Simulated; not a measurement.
# C (Fd-3m, 2 atoms in the cell) under uniaxial strain along [110], part 3 of 3

Aim: how do the optical modes of C (Fd-3m, 2 atoms in the cell) shift and split under this strain?

DFT PBE, scalar-relativistic, plane waves, PAW; PAW set soft_1.

So far, mean static dielectric tensor (ions relaxed, fixed cell): step 4 (zone-centre response at rest) 5.85.

### 8. Modes of this member: uniaxial strain of -4 % along [110]

The zone-centre modes follow for uniaxial strain of -4 % along [110].

Input file input.yaml:

```yaml
crystal:
  lattice:
    - [-0.0360734746, 1.7504554612, 1.7945247977]
    - [1.7504554612, -0.0360734746, 1.7945247977]
    - [1.7143819866, 1.7143819866, 0.0]
  atoms:
    - { symbol: C, position: [0.4993608821, 0.4993608821, 0.5006391179] }
    - { symbol: C, position: [0.7506391179, 0.7506391179, 0.7493608821] }
kpoints:
  mp_grid: { grid: [12, 12, 12] }
hamiltonian:
  xc: pbe
  pseudopotentials: { kind: paw, paw: { folder: soft_1 } }
scf:
  occupations: { method: fixed }
output:
  eigenvalues: true
phonons:
  method: dfpt
```

Launch:

```sh
dft run input.yaml --threads 4 --pin off --max-ram 10240MiB --backend cpu --events-out ev --progress --plain --runs-dir out
```

Numbers of over 12 decimals in the logs are rounded to 6 here.

Log:

```text
[...]
Crystal: 2 atoms, lattice volume = 10.993 Å³
Basis set: ecut = 420 eV, 213 PW (Γ), exchange–correlation on 40×40×40 points (8 copies of the dense FFT grid, shifted against one another)
Bands: 8, of which v1, the nominal top of the filled ones, is band 4 counted from 1 (3 counted from 0)
Symmetry: 8 space group operations
k-points: 476 of 1728 (irreducible under 2 space group operations, time reversal used)
[...]
SCF converged after 7 iterations
Free energy (F): -501.544666 eV
[...]
Internal energy: -501.544666 eV  (E = F + TS)
E sigma→0 (E₀):  -501.544666 eV
Fermi energy:    14.179557 eV
[...]
--- Band table (eV; the first three rows and the last of 476) ---
[...]
ASR residual: 3.694e-5 → 0.000e0 eV/Å²; symmetrization residual: 1.397e-13 eV/Å²
  ASR residual per site (eV/Å²): 3.69e-5 3.69e-5
  Γ frequencies (cm⁻¹): 0.00 0.00 0.00 1287.56 1324.76 1389.08
[...]
```

The job ended after 6.9 s (4 threads of Intel Xeon at 2.50GHz (Skylake/Cascade Lake), shared host; peak memory 0.42 GiB; 21 s of CPU time).

Numbers from this step:

```
sum-rule residual before enforcement                    : 3.69e-5 eV/Å²
highest optical mode at the zone centre (no LO-TO term) : 1389 cm⁻¹
lowest optical zone-centre mode                         : 1288 cm⁻¹
```

Patterns of degenerate modes are one choice out of their space. Modes at Γ:

```
mode  frequency (cm⁻¹)  symmetry
   1               0.0  acoustic
   2               0.0  acoustic
   3               0.0  acoustic
   4            1287.6       B3g
   5            1324.8        Ag
   6            1389.1       B2g
```

The lowest optical mode is real, 1288 cm⁻¹, and the highest lies at 1389.1 cm⁻¹.

### 9. The series together

The members are set side by side, also those not shown above.

Stress is positive in compression; energies are extrapolated to zero smearing, and E0 is that at rest; the edges not held and the atoms are relaxed in each cell. State of the crystal along the series:

```
strain (%)  stress along the axis (GPa)  free strain along [-110] (%)  free strain along [001] (%)  E - E0 (meV/atom)  gap on mesh (eV)
        -4                        51.15                          0.04                       0.4878              35.03             3.797
        -3                         37.2                       0.03278                       0.3614              19.28             3.899
        -2                        24.05                       0.02339                       0.2383              8.383             3.992
        -1                        11.65                       0.01257                       0.1178              2.046             4.076
         0                     -1.70e-4                             0                            0                  0             4.151
         1                       -10.95                      -0.01436                      -0.1149              1.965             3.973
         2                        -21.2                      -0.02887                      -0.2263              7.673             3.793
         3                       -30.79                      -0.04634                       -0.337               16.9             3.573
         4                       -39.74                      -0.06442                      -0.4443              29.41             3.335
```

Optical modes are counted from below at rest and tracked from member to member by their patterns, and modes that stay within 0.3 cm⁻¹ of each other stand once; labels, where given, are those at rest; the edges not held and the atoms are relaxed in each cell. Optical modes along the series:

| strain (%) | optical mode 1 T2g, moving along [110] (cm⁻¹) | optical mode 2 T2g, moving along [001] (cm⁻¹) | optical mode 3 T2g, moving along [-110] (cm⁻¹) |
| --- | --- | --- | --- |
| -4 | 1389 | 1325 | 1288 |
| -3 | 1365 | 1315 | 1288 |
| -2 | 1340 | 1306 | 1288 |
| -1 | 1315 | 1298 | 1288 |
| 0 | 1289 | 1289 | 1289 |
| 1 | 1263 | 1281 | 1290 |
| 2 | 1236 | 1273 | 1291 |
| 3 | 1208 | 1265 | 1293 |
| 4 | 1180 | 1258 | 1294 |

Value and slope at zero strain of a cubic (a lower polynomial where under five rows exist) through the rows within 2 % of rest. Slopes at rest:

```
                                   mode  frequency (cm⁻¹)  shift per percent of strain (cm⁻¹)  shift per GPa of compressive stress (cm⁻¹)
 optical mode 1 T2g, moving along [110]              1289                              -26.19                                        2.32
 optical mode 2 T2g, moving along [001]              1289                               -8.33                                        0.74
optical mode 3 T2g, moving along [-110]              1289                                 0.9                                       -0.08
```

### 10. Outcome

```json
{
  "members": "9",
  "highest optical mode at the zone centre (no LO-TO term), at rest": "1289 cm⁻¹",
  "Young’s modulus along [110]": "1129 GPa",
  "optical mode 1 T2g, moving along [110], shift per percent": "-26.19 cm⁻¹",
  "optical mode 2 T2g, moving along [001], shift per percent": "-8.33 cm⁻¹",
  "optical mode 3 T2g, moving along [-110], shift per percent": "0.90 cm⁻¹"
}
```

The stress changes by 11.29 GPa for each percent, a Young’s modulus of 1129 GPa along [110]. For each percent the free edges respond with -0.01 % along [-110] and -0.12 % along [001]. The strain lowers the symmetry: the level at 1289.1 cm⁻¹ splits, into 1389.1, 1324.8 and 1287.6 cm⁻¹ at -4 %. Within 2 % of rest optical mode 3 T2g, moving along [-110] bends away from a straight line, so a single slope holds only near rest. The fastest shift in the table of slopes is -26.2 cm⁻¹ for each percent (optical mode 1 T2g, moving along [110]), or 2.3 cm⁻¹ for each GPa of compressive stress. For small strain, the measured shift of a line that Raman or infrared light can see, divided by its slope, estimates the stress, if the state of stress is of this kind. These are harmonic frequencies at zero temperature: anharmonic shifts, linewidths and thermal expansion are left out. Only the zone centre was solved, so an instability at another wavevector cannot show here.

[Logs are printed without paths, hosts, clocks, repeated set-up lines and the standing remarks that a program may print on its own settings, such as how far it seeks lower states.]

[Hosts, paths, dates, database ids (printed as entryN), source tags and the programs' standing remarks are cut or masked in the printed files.]
